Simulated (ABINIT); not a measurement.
# Excitons of RbCl (Fm-3m): kernels and approximations, part 2 of 3

Wanted: excitons and ε₂ of RbCl (Fm-3m), with cost.

ABINIT 10.8.3; PBE and many-body steps on it, plane waves. Known limits of the many-body steps: not at the basis limit; no spin-orbit coupling; bindings not settled in the k mesh.

So far. Step 5 (Excitons): The lowest state lies at 6.647 eV, 1.251 eV under the direct gap. Step 6 (Triplet (no exchange term)): The lowest triplet lies at 6.591 eV; without spin-orbit coupling triplets are dark, so no spectrum is read.

## 7. Beyond Tamm-Dancoff

Level of this step: Bethe-Salpeter equation on PBE with a scissors shift, plane waves, norm-conserving pseudopotentials (ABINIT).

File run.abi:

```
acell 3*1.0 Angstrom
rprim 
  -0.000000000000 3.289500000000 3.289500000000
  3.289500000000 -0.000000000000 3.289500000000
  3.289500000000 3.289500000000 -0.000000000000
ntypat 2
znucl 37 17
natom 2
typat 1 2
xred 
  0.000000000000 0.000000000000 0.000000000000
  0.500000000000 0.500000000000 0.500000000000
pp_dirpath "pseudos"
pseudos "Rb.upf, Cl.upf"
ecut 25
ngkpt 4 4 4
nshiftk 1
shiftk 0 0 0
kptopt 1
chksymbreak 0
istwfk *1
occopt 1
irdwfk 1
optdriver 99
bs_calctype 1
mbpt_sciss 2.895 eV
bs_loband 6
nband 12
bs_exchange_term 1
bs_coulomb_term 11
bs_coupling 1
bs_algorithm 1
bs_freq_mesh 0 12 0.1 eV
zcut 0.15 eV
ecuteps 4
ecutwfn 12.5
inclvkb 2
irdscr 1
indata_prefix "in"
outdata_prefix "out"
tmpdata_prefix "tmp"
```

On the command line:

```console
$ OMP_NUM_THREADS=1 mpirun -n 4 abinit run.abi > log
```

Numbers of over 12 decimals in the logs are rounded to 6 here.

Log:

```text
.Version 10.8.3 of ABINIT. v10.8.2 released Aug 2026.

 Symmetries : space group Fm -3 m (#225); Bravais cF (face-center cubic)
[... echo of the input left out ...]
== DATASET  1 ==================================================================
-   mpi_nproc: 4, omp_nthreads: 1 (-1 if OMP is not activated)

--- !DatasetInfo
iteration_state: {dtset: 1, }
dimensions: {natom: 2, nkpt: 8, mband: 12, nsppol: 1, nspinor: 1, nspden: 1, mpw: 1036, }
cutoff_energies: {ecut:  12.5, pawecutdg:  -1.0, }
electrons: {nelect:   1.60000000E+01, charge:   0.00000000E+00, occopt:   1.00000000E+00, tsmear:   1.00000000E-02, }

 Exciton: Calculation of dielectric properties by solving the Bethe-Salpeter equation
 in frequency domain and reciprocal space on a transitions basis set.
 Based on a program developed by L. Reining, V. Olevano, F. Sottile,
 S. Albrecht, and G. Onida. Incorporated in ABINIT by M. Giantomassi.

.Using double precision arithmetic ; gwpc =  8

[... cell and pseudopotentials left out ...]
--------------------------------------------------------------------------------

 ==== K-mesh for the wavefunctions ====
 Number of points in the irreducible wedge :     8
[... list of points left out ...]
 Together with 48 symmetry operations and time-reversal symmetry
 yields    64 points in the full Brillouin Zone.

 ==== Q-mesh for the screening function ====
 Number of points in the irreducible wedge :     8
[... list of points left out ...]
 Together with 48 symmetry operations and time-reversal symmetry
 yields    64 points in the full Brillouin Zone.

 vcoul_init : cutoff-mode = AUXILIARY_FUNCTION
 q-points for optical limit:   1
     1)      0.000010    0.000020    0.000030
 setmesh: FFT mesh size selected  =    24x   24x   24
[...]
q = (  0.000000  1.142400  0.000000) [r.l.u.]
 q = (  0.000000  0.000000  1.142400) [r.l.u.]
 q = (  0.000000  0.989348  0.989348) [r.l.u.]
 q = (  0.989348  0.000000  0.989348) [r.l.u.]
 q = (  0.989348  0.989348  0.000000) [r.l.u.]
 Number of electrons calculated from density =   15.9965; Expected =   16.0000
 average of density, n =  0.033297
 r_s =    1.9283
 omega_plasma =   17.6019 [eV]

. Writing resonant excitonic Hamiltonian on file out_BSR; file size=   0.00 [Gb].
. Writing coupling excitonic Hamiltonian on file out_BSC; file size=   0.00 [Gb].
. Direct diagonalization of the full excitonic Hamiltonian, Matrix size= 1536
. Using LAPACK sequential version to solve FHv = ev with H positive definite.
 First excitonic eigenvalue:    6.65 [eV].
 Last  excitonic eigenvalue:   12.90 [eV].

 GW  direct gap       7.90  0.00 [eV]
 EXC direct gap       6.65  0.00 [eV]
 EXC binding energy   1.25  0.00 [eV]

 Excitonic eigenvalues up to the GW energy gap [eV]
769 (  6.65  0.00)
770 (  6.65  0.00)
771 (  6.65  0.00)
772 (  7.59  0.00)
773 (  7.60  0.00)
774 (  7.60  0.00)

 Macroscopic dielectric function:
 omega [eV] <KS_RPA_nlf>  <GW_RPA_nlf>  <BSE>
   0.0000   1.7869   0.0000   1.5766   0.0000   1.6746   0.0000
   0.1000   1.7870   0.0004   1.5766   0.0001   1.6747   0.0003
   0.2000   1.7874   0.0008   1.5768   0.0003   1.6750   0.0006
[...]
0.8000   1.7954   0.0033   1.5797   0.0012   1.6806   0.0023
   0.9000   1.7977   0.0037   1.5806   0.0014   1.6822   0.0026

 Writing KS-RPA macroscopic dielectric function without local fields to file: out_RPA_NLF_MDF
 Writing GW-RPA macroscopic dielectric function without local fields to file: out_GW_NLF_MDF
 Writing EXC Macroscopic dielectric function to file: out_EXC_MDF

== END DATASET(S) ==============================================================
================================================================================

 -outvars: echo values of variables after computation  --------
           etotal      0.0000000000E+00
            nband          12
             nkpt           8
          spgroup         225
 [... the other variables as echoed above ...]

 Calculation completed.
```

It took 58 s on 4 MPI ranks of Arm Neoverse V1, shared host; peak memory 0.38 GiB; 3.9 min of CPU time.

This step gave:

| Item | Value |
| --- | --- |
| direct gap of the transition levels | 7.898 eV |
| transitions in the window | 768 |
| lowest state | 6.65 eV |
| binding of the lowest state below the direct gap | 1.248 eV |
| Coulomb term of one mesh cell | 1.127 eV |

The binding is 1.1 times the screened Coulomb term of one mesh cell (1.13 eV), so it is not shown settled.

The lowest state lies at 6.650 eV, 1.248 eV under the direct gap.

Mean over the three Cartesian directions of q; broadening 0.15 eV; transition window only. Limits: finite bands, cutoff and mesh; no spin-orbit coupling; exciton not shown settled in the k mesh. The ε₂ by photon energy; read off at these points:

```tsv
photon energy (eV)	BSE	no electron-hole interaction	Kohn-Sham, no shift
0.00	0	0	0
0.30	8.0e-4	4.0e-4	0.0012
0.60	0.0017	9.0e-4	0.0024
1.00	0.00283	0.0015	0.0041
1.30	0.00383	0.002	0.0055
1.60	0.00483	0.0025	0.007
1.90	0.00593	0.003	0.0087
2.30	0.0076	0.0038	0.0114
2.60	0.00907	0.0044	0.0139
2.90	0.0108	0.0051	0.0168
3.20	0.0128	0.0058	0.0206
3.50	0.0152	0.0066	0.0256
3.90	0.0194	0.0079	0.036
4.20	0.0235	0.009	0.0502
4.50	0.0290	0.0102	0.0831
4.80	0.0367	0.0117	0.233
5.10	0.0481	0.0134	0.430
5.50	0.0753	0.0164	0.171
5.80	0.119	0.0192	0.253
6.10	0.231	0.0228	0.663
6.40	0.741	0.0277	2.84
6.70	2.39	0.0348	1.16
6.80	1.42	0.038	1.10
7.10	0.606	0.0522	1.30
7.40	1.47	0.0856	2.33
7.60	3.75	0.154	2.42
7.70	2.75	0.241	2.13
8.00	1.40	0.421	2.93
8.40	1.24	0.172	2.16
8.70	1.33	0.257	1.00
9.00	1.55	0.680	1.14
9.10	1.76	1.14	0.949
9.30	1.47	2.87	1.24
9.60	1.23	1.16	3.39
9.90	1.74	1.32	1.78
10.00	1.57	1.31	1.77
10.30	0.823	2.32	1.45
10.60	0.631	2.12	1.75
10.90	0.781	2.96	0.715
11.20	2.63	2.87	0.231
11.30	2.49	2.14	0.182
11.60	1.71	1.00	0.107
11.90	1.16	1.13	0.0734
```

## 8. Dielectric constant by perturbation theory

The response to a uniform field gives ε∞, a yardstick for the screening that GW builds on its mesh.

This step: DFT, PBE, linear response to an electric field, plane waves, norm-conserving pseudopotentials.

File run.abi:

```
acell 3*1.0 Angstrom
rprim 
  -0.000000000000 3.289500000000 3.289500000000
  3.289500000000 -0.000000000000 3.289500000000
  3.289500000000 3.289500000000 -0.000000000000
ntypat 2
znucl 37 17
natom 2
typat 1 2
xred 
  0.000000000000 0.000000000000 0.000000000000
  0.500000000000 0.500000000000 0.500000000000
pp_dirpath "pseudos"
pseudos "Rb.upf, Cl.upf"
ecut 25
ngkpt 6 6 6
nshiftk 1
shiftk 0.5 0.5 0.5
chksymbreak 0
ndtset 3
nband 8
occopt 1
istwfk *1
nstep 60
tolwfr1 1e-18
iscf2 -3
rfelfd2 2
kptopt2 2
getwfk2 1
tolwfr2 1e-18
rfelfd3 3
kptopt3 2
getwfk3 1
getddk3 2
tolvrs3 1e-08
rfdir 1 1 1
nqpt2 1
nqpt3 1
qpt 0 0 0
prtwf3 0
prtden 0
optforces1 0
optstress1 0
kptopt1 1
indata_prefix "in"
outdata_prefix "out"
tmpdata_prefix "tmp"
```

Log:

```text
.Version 10.8.3 of ABINIT. v10.8.2 released Aug 2026.

 DATASET    1 : space group Fm -3 m (#225); Bravais cF (face-center cubic)
[... echo of the input left out ...]
== DATASET  1 ==================================================================
-   mpi_nproc: 4, omp_nthreads: 1 (-1 if OMP is not activated)

--- !DatasetInfo
iteration_state: {dtset: 1, }
dimensions: {natom: 2, nkpt: 28, mband: 8, nsppol: 1, nspinor: 1, nspden: 1, mpw: 2880, }
cutoff_energies: {ecut:  25.0, pawecutdg:  -1.0, }
[...]
(from electric field response)
   if specified in the inputs, charge neutrality has been imposed
     j1       j2             matrix element
  dir pert dir pert     real part    imaginary part

[...]
2    2   3    4        -0.0000000000         0.0000000000
   3    2   3    4        -1.1651062121         0.0000000000

== END DATASET(S) ==============================================================
================================================================================

 -outvars: echo values of variables after computation  --------
          spgroup         225
 [... the other variables as echoed above ...]

 Calculation completed.
```

Wall time 94 s (4 MPI ranks); peak memory 0.45 GiB; 6.3 min of CPU time.

The field response gives a mean ε∞ of 2.34, which the model screening below takes as its input.

## 9. Model screening

This step: Bethe-Salpeter equation on PBE with a scissors shift, plane waves, norm-conserving pseudopotentials.

File run.abi:

```
acell 3*1.0 Angstrom
rprim 
  -0.000000000000 3.289500000000 3.289500000000
  3.289500000000 -0.000000000000 3.289500000000
  3.289500000000 3.289500000000 -0.000000000000
ntypat 2
znucl 37 17
natom 2
typat 1 2
xred 
  0.000000000000 0.000000000000 0.000000000000
  0.500000000000 0.500000000000 0.500000000000
pp_dirpath "pseudos"
pseudos "Rb.upf, Cl.upf"
ecut 25
ngkpt 4 4 4
nshiftk 1
shiftk 0 0 0
kptopt 1
chksymbreak 0
istwfk *1
occopt 1
irdwfk 1
optdriver 99
bs_calctype 1
mbpt_sciss 2.895 eV
bs_loband 6
nband 14
bs_exchange_term 1
bs_coulomb_term 21
bs_coupling 0
bs_algorithm 2
bs_freq_mesh 0 14 0.1 eV
zcut 0.15 eV
ecuteps 4
ecutwfn 12.5
inclvkb 2
mdf_epsinf 2.34
irdden 1
bs_haydock_niter 300
bs_haydock_tol -0.02 0
indata_prefix "in"
outdata_prefix "out"
tmpdata_prefix "tmp"
```

Log:

```text
.Version 10.8.3 of ABINIT. v10.8.2 released Aug 2026.

 Symmetries : space group Fm -3 m (#225); Bravais cF (face-center cubic)
[... echo of the input left out ...]
== DATASET  1 ==================================================================
-   mpi_nproc: 4, omp_nthreads: 1 (-1 if OMP is not activated)

--- !DatasetInfo
iteration_state: {dtset: 1, }
dimensions: {natom: 2, nkpt: 8, mband: 14, nsppol: 1, nspinor: 1, nspden: 1, mpw: 1036, }
cutoff_energies: {ecut:  12.5, pawecutdg:  -1.0, }
[...]
0.1000   1.9774   0.0004   1.7262   0.0002   1.8511   0.0003
   0.2000   1.9779   0.0009   1.7264   0.0003   1.8514   0.0006
[...]
0.8000   1.9869   0.0037   1.7298   0.0014   1.8574   0.0024
   0.9000   1.9895   0.0042   1.7308   0.0016   1.8592   0.0028

== END DATASET(S) ==============================================================
================================================================================

 -outvars: echo values of variables after computation  --------
           etotal      0.0000000000E+00
            nband          14
             nkpt           8
          spgroup         225
 [... the other variables as echoed above ...]

 Calculation completed.
```

It took 44 s on 4 MPI ranks; peak memory 0.35 GiB; 2.9 min of CPU time.

Numbers from this step:

```
direct gap of the transition levels : 7.898 eV
transitions in the window           : 1152
Coulomb term of one mesh cell       : 1.055 eV
```

The ε₂ has structure finer than the step of the table below, so its rows give means over 0.5 eV, whole bins alone (the curve runs from 0 to 13.9 eV). Peaks (eV: height): BSE 6.80: 2.15, 7.80: 3.87, 9.20: 1.95, 10.00: 1.82, 10.80: 2.60, 11.20: 3.23, 12.60: 3.04; no electron-hole interaction 9.30: 2.88, 11.10: 3.90, 12.50: 3.70, 13.60: 3.90; Kohn-Sham, no shift 6.40: 2.85, 8.20: 3.93, 9.60: 3.70, 10.70: 3.91.

Mean over the three Cartesian directions of q; broadening 0.15 eV; transition window only. Limits: finite bands, cutoff and mesh; no spin-orbit coupling; exciton not shown settled in the k mesh. Table of ε₂ by photon energy; means over each step:

```tsv
photon energy (eV)	BSE	no electron-hole interaction	Kohn-Sham, no shift
0.5	0.00150	8.6e-4	0.00227
1.0	0.00309	0.00176	0.00468
1.5	0.00481	0.00270	0.00733
2.0	0.00676	0.00370	0.0105
2.5	0.00905	0.00484	0.0145
3.0	0.0119	0.00612	0.0199
3.5	0.0156	0.00762	0.0282
4.0	0.0208	0.00941	0.0437
4.5	0.0284	0.0116	0.100
5.0	0.0411	0.0146	0.378
5.5	0.0665	0.0184	0.198
6.0	0.143	0.0239	0.602
6.5	0.851	0.0329	1.97
7.0	1.09	0.0513	1.39
7.5	1.70	0.144	2.30
8.0	2.07	0.369	2.95
8.5	1.20	0.211	1.93
9.0	1.57	0.961	1.37
9.5	1.55	1.80	2.71
10.0	1.55	1.60	2.96
10.5	1.49	2.28	3.29
11.0	2.35	3.14	1.90
11.5	2.66	1.58	1.05
12.0	1.75	1.41	0.460
12.5	2.58	3.02	0.131
13.0	1.51	2.89	0.0687
13.5	1.08	3.36	0.0457
```

## 10. Empty states on the mesh, 6×6×6 mesh, 22 bands

This step: DFT, PBE, plane waves, norm-conserving pseudopotentials.

File run.abi:

```
acell 3*1.0 Angstrom
rprim 
  -0.000000000000 3.289500000000 3.289500000000
  3.289500000000 -0.000000000000 3.289500000000
  3.289500000000 3.289500000000 -0.000000000000
ntypat 2
znucl 37 17
natom 2
typat 1 2
xred 
  0.000000000000 0.000000000000 0.000000000000
  0.500000000000 0.500000000000 0.500000000000
pp_dirpath "pseudos"
pseudos "Rb.upf, Cl.upf"
ecut 25
ngkpt 6 6 6
nshiftk 1
shiftk 0.11 0.21 0.31
kptopt 3
chksymbreak 0
iscf -2
irdden 1
istwfk *1
nband 22
nbdbuf 4
tolwfr 1e-09
nstep 60
prtvol 0
indata_prefix "in"
outdata_prefix "out"
tmpdata_prefix "tmp"
```

Log:

```text
.Version 10.8.3 of ABINIT. v10.8.2 released Aug 2026.

 Symmetries : space group Fm -3 m (#225); Bravais cF (face-center cubic)
[... echo of the input left out ...]
== DATASET  1 ==================================================================
-   mpi_nproc: 4, omp_nthreads: 1 (-1 if OMP is not activated)

--- !DatasetInfo
iteration_state: {dtset: 1, }
dimensions: {natom: 2, nkpt: 216, mband: 22, nsppol: 1, nspinor: 1, nspden: 1, mpw: 2880, }
cutoff_energies: {ecut:  25.0, pawecutdg:  -1.0, }
[...]
-0.93112   -0.49279   -0.34480   -0.34477   -0.34467   -0.05274   -0.05202   -0.05188
   0.13381    0.24049    0.24272    0.24316    0.27809    0.27899    0.39565    0.55681
   0.55792    0.56363    0.60828    0.61978    0.62339    0.65091
 prteigrs : prtvol=0 or 1, do not print more k-points.

== END DATASET(S) ==============================================================
================================================================================

 -outvars: echo values of variables after computation  --------
            nband          22
             nkpt         216
          spgroup         225
 [... the other variables as echoed above ...]

 Calculation completed.
```

Run time: 66 s. Hardware: 4 MPI ranks; peak memory 0.45 GiB; 4.4 min of CPU time.

Numbers from this step:

```
gap                                                           : 5.053 eV
k of the valence top                                          : 0.0183, 0.035, 0.0517
k of the conduction bottom                                    : 0.0183, 0.035, 0.0517
least direct gap                                              : 5.053 eV
k points computed                                             : 216
lowest point of the top converged band, above the valence top : 14.14 eV
```

On this mesh the gap is 5.053 eV.

## 11. Denser, shifted k mesh (6×6×6)

This step: Bethe-Salpeter equation on PBE with a scissors shift, plane waves, norm-conserving pseudopotentials.

run.abi: that of step 10 with these lines changed.

```diff
@@ -20,10 +20,23 @@
 chksymbreak 0
-iscf -2
+istwfk *1
+occopt 1
+irdwfk 1
+optdriver 99
+bs_calctype 1
+mbpt_sciss 2.895 eV
+bs_loband 6
+nband 14
+bs_exchange_term 1
+bs_coulomb_term 21
+bs_coupling 0
+bs_algorithm 2
+bs_freq_mesh 0 14 0.1 eV
+zcut 0.15 eV
+ecuteps 3
+ecutwfn 12.5
+inclvkb 2
+mdf_epsinf 2.34
 irdden 1
-istwfk *1
-nband 22
-nbdbuf 4
-tolwfr 1e-09
-nstep 60
-prtvol 0
+bs_haydock_niter 300
+bs_haydock_tol -0.02 0
 indata_prefix "in"
```

Log:

```text
.Version 10.8.3 of ABINIT. v10.8.2 released Aug 2026.

 Symmetries : space group Fm -3 m (#225); Bravais cF (face-center cubic)
[... echo of the input left out ...]
== DATASET  1 ==================================================================
-   mpi_nproc: 4, omp_nthreads: 1 (-1 if OMP is not activated)

--- !DatasetInfo
iteration_state: {dtset: 1, }
dimensions: {natom: 2, nkpt: 216, mband: 14, nsppol: 1, nspinor: 1, nspden: 1, mpw: 1028, }
cutoff_energies: {ecut:  12.5, pawecutdg:  -1.0, }
[...]
0.1000   1.9711   0.0004   1.7222   0.0002   1.8850   0.0003
   0.2000   1.9715   0.0009   1.7224   0.0003   1.8854   0.0007
[...]
0.8000   1.9804   0.0036   1.7258   0.0014   1.8921   0.0027
   0.9000   1.9829   0.0041   1.7268   0.0016   1.8940   0.0031

== END DATASET(S) ==============================================================
================================================================================

 -outvars: echo values of variables after computation  --------
           etotal      0.0000000000E+00
            nband          14
             nkpt         216
          spgroup         225
 [... the other variables as echoed above ...]

 Calculation completed.
```

Elapsed: 7.3 min, on 4 MPI ranks; peak memory 2.1 GiB; 29 min of CPU time.

This step gave:

```yaml
direct_gap_of_the_transition_levels: 7.948 eV
transitions_in_the_window: 3888
coulomb_term_of_one_mesh_cell: 0.7032 eV
```

## 12. Empty states on the mesh, 8×8×8 mesh, 22 bands

This step: DFT, PBE, plane waves, norm-conserving pseudopotentials.

File run.abi:

```
acell 3*1.0 Angstrom
rprim 
  -0.000000000000 3.289500000000 3.289500000000
  3.289500000000 -0.000000000000 3.289500000000
  3.289500000000 3.289500000000 -0.000000000000
ntypat 2
znucl 37 17
natom 2
typat 1 2
xred 
  0.000000000000 0.000000000000 0.000000000000
  0.500000000000 0.500000000000 0.500000000000
pp_dirpath "pseudos"
pseudos "Rb.upf, Cl.upf"
ecut 25
ngkpt 8 8 8
nshiftk 1
shiftk 0.11 0.21 0.31
kptopt 3
chksymbreak 0
iscf -2
irdden 1
istwfk *1
nband 22
nbdbuf 4
tolwfr 1e-09
nstep 60
prtvol 0
indata_prefix "in"
outdata_prefix "out"
tmpdata_prefix "tmp"
```

Log:

```text
.Version 10.8.3 of ABINIT. v10.8.2 released Aug 2026.

 Symmetries : space group Fm -3 m (#225); Bravais cF (face-center cubic)
[... echo of the input left out ...]
== DATASET  1 ==================================================================
-   mpi_nproc: 4, omp_nthreads: 1 (-1 if OMP is not activated)

--- !DatasetInfo
iteration_state: {dtset: 1, }
dimensions: {natom: 2, nkpt: 512, mband: 22, nsppol: 1, nspinor: 1, nspden: 1, mpw: 2881, }
cutoff_energies: {ecut:  25.0, pawecutdg:  -1.0, }
[...]
-0.93112   -0.49277   -0.34477   -0.34476   -0.34470   -0.05232   -0.05191   -0.05184
   0.13305    0.24103    0.24229    0.24254    0.27781    0.27832    0.39431    0.55994
   0.56053    0.56391    0.61226    0.61909    0.62112    0.65518
 prteigrs : prtvol=0 or 1, do not print more k-points.

== END DATASET(S) ==============================================================
================================================================================

 -outvars: echo values of variables after computation  --------
            nband          22
             nkpt         512
          spgroup         225
 [... the other variables as echoed above ...]

 Calculation completed.
```

It took 2.7 min on 4 MPI ranks; peak memory 0.74 GiB; 11 min of CPU time.

This step gave:

```yaml
gap: 5.031 eV
k_of_the_valence_top: 0.0138, 0.0263, 0.0388
k_of_the_conduction_bottom: 0.0138, 0.0263, 0.0388
least_direct_gap: 5.031 eV
k_points_computed: 512
lowest_point_of_the_top_converged_band_above_the_valence_top: 14.11 eV
```

On this mesh the gap is 5.031 eV.

[end of part 2 of 3]

[Paths, hosts, dates, memory and timing lines, banners, echoed tables and standing remarks are left out of the program output.]

[Logs are printed without paths, hosts, clocks, repeated set-up lines and the standing remarks that a program may print on its own settings, such as how far it seeks lower states.]

[Runs of the session that timed out or met a known fault of the program may be left out.]

[Hosts, paths, dates, database ids (printed as entryN), source tags and the programs' standing remarks are cut or masked in the printed files.]

[G0W0 gaps are taken among the corrected bands and points alone; a level outside them can change the order at an edge.]

[Where the unnamed code stands beside ABINIT at settings called matched, ABINIT's density can come from a denser mesh and the files from another edition; pairs whose starting gaps differed by over 0.03 eV were left out, so agreement reads better than it is.]
